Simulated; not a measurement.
System: GaS (layers cut from the bulk crystal).

The cell holds 4 atoms: 2 S and 2 Ga. Cell: a = 3.548 Å, b = 3.548 Å, c = 32.400 Å, α = 90.0°, β = 90.0°, γ = 120.0°. It derives from GaS. Vacuum lies along c.

```xyz
4
Lattice="3.5480 0.0000 0.0000 -1.7740 3.0727 0.0000 0.0000 0.0000 32.4000" Properties=species:S:1:pos:R:3
S     2.2811    0.7315   13.8981
Ga   -1.2669    2.7799   14.9900
Ga   -1.2669    2.7799   17.4100
S     0.5071    1.7557   18.5019
```

The structure was relaxed with PBEsol-D3(BJ). At the settings of the band run the largest force is still 0.05 eV/Å. The runs that relaxed it are not among those shown.

Gaps computed with an electronic-structure code without a self-energy: PBEsol 2.67 eV, PBEsol+SOC 2.67 eV and HSE06 3.52 eV.

What gap should G0W0 on PBEsol give (6×6×1 mesh, 283 empty bands, screening to 50 eV, PAW set soft_1 files)?

About 4.03 eV: on its mesh the run moves the gap from 2.68 eV by +1.35 eV. Among the scalar-relativistic levels given, HSE06 is nearest (−0.51 eV). Bands and cutoff are finite, so the gap is not at the basis limit. The miss can reach some tenths of an eV and take either sign; the mesh is an error of its own. The mesh in the plane is coarse for a sheet; gap and any exciton binding can still move on denser ones. The many-body steps are scalar-relativistic: spin-orbit coupling is not in them.

Wall times in the study that this comes from, which may hold more runs than are used here (GaS, 4 atoms, k-mesh 6×6×1, cutoff 420 eV), all on 4 threads of Arm Neoverse V2, shared host:

| run | level | empty bands | screening cutoff | frequencies | wall time |
| --- | --- | --- | --- | --- | --- |
| SCF and bands | PBEsol | – | – | – | 3.1 s |
| G0W0 | PBEsol | 283 | 50 eV | contour deformation | 69 s |
| SCF and bands | HSE06 | – | – | – | 78 s |
| SCF and bands | PBEsol, spin-orbit | – | – | – | 13 s |

[Paths, hosts, dates, memory and timing lines, banners, echoed tables and standing remarks are left out of the program output.]

[Logs are printed without paths, hosts, clocks, repeated set-up lines and the standing remarks that a program may print on its own settings, such as how far it seeks lower states.]

[Runs of the session that timed out or met a known fault of the program may be left out.]

[Cells called generated may have been cut or substituted from an entry of the Crystallography Open Database or the Materials Project.]

[Hosts, paths, dates, database ids (printed as entryN), source tags and the programs' standing remarks are cut or masked in the printed files.]
